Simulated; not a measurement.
# CoSi2 (Fm-3m): energy less the reference against strain, fitted and tested on a withheld row

The database entry behind the starting cell differs from later determinations by our own check (0.1 to 0.3 % short, probably kX units), so it need not match the best structure at ambient conditions.

System: CoSi2 (Fm-3m), 2 Si and 1 Co in the cell. From the study “CoSi2 (Fm-3m): modes against uniaxial strain along [110]”.

Method: DFT PBEsol, scalar-relativistic, plane waves, PAW; PAW set soft_1. Settings shared by all rows: cutoff 420 eV. The runs are without spin polarisation, although the cell has an odd electron count. The PAW files were made for PBE; the program adapts parts of them to the functional of the run, but their partial waves stay those of PBE, an approximation that was not tested in this session. Only the zone centre was solved, so an instability at another wavevector cannot show here.

Stress is positive in compression; energies are extrapolated to zero smearing, and E0 is that at rest; the edges not held and the atoms are relaxed in each cell; all runs use 16×16×16 k points and Methfessel-Paxton smearing of 0.2 eV.

Results; the value marked ? is withheld:

| strain (%) | energy less the reference (meV/atom) |
| --- | --- |
| -4 | 11.15 |
| -3 | 6.59 |
| -2 | 3.07 |
| -1 | 0.80 |
| 0 | 0.00 |
| 1 | 0.83 |
| 2 | 3.38 |
| 3 | ? |
| 4 | 13.74 |

What energy less the reference should the row at strain = 3 % hold? Fit a suitable law to the other rows.

**Law.** Counted from rest, the energy starts with the square of the strain, and a cubic term holds the first anharmonic part. In symbols, E = c2 x² + c3 x³, x in %, with energy less the reference in meV/atom.

**Fit.** Least squares on 7 rows gives c2 = 0.78121 and c3 = 0.019906.

| strain (%) | computed | fit | computed − fit |
| --- | --- | --- | --- |
| -4 | 11.15 | 11.225 | -0.075 |
| -3 | 6.59 | 6.493 | 0.097 |
| -2 | 3.07 | 2.966 | 0.104 |
| -1 | 0.80 | 0.761 | 0.039 |
| 1 | 0.83 | 0.801 | 0.029 |
| 2 | 3.38 | 3.284 | 0.096 |
| 4 | 13.74 | 13.773 | -0.033 |

The cubic term is positive, so stretching costs more than compression of the same size.

**Prediction.** At strain = 3 % the law predicts 7.568 meV/atom. The computed value is 7.67 meV/atom, 0.102 above the prediction. The row lies between fitted rows, so this is an interpolation. The miss is 1.4 times the rms residual of the fit, 0.074.

Wall times in the study that this comes from, which may hold more runs than are used here (PBEsol, CoSi2, 3 atoms, cutoff 420 eV), all on 4 threads of Intel Xeon at 2.50GHz (Skylake/Cascade Lake), shared host:

| run | k-mesh | runs | wall time |
| --- | --- | --- | --- |
| cell relaxation | 14×14×14 | 1 | 13 s |
| cell relaxation | 16×16×16 | 9 | 13 to 80 s each |
| DFPT phonons | 16×16×16 | 9 | 40 s to 3.9 min each |

[Hosts, paths, dates, database ids (printed as entryN), source tags and the programs' standing remarks are cut or masked in the printed files.]
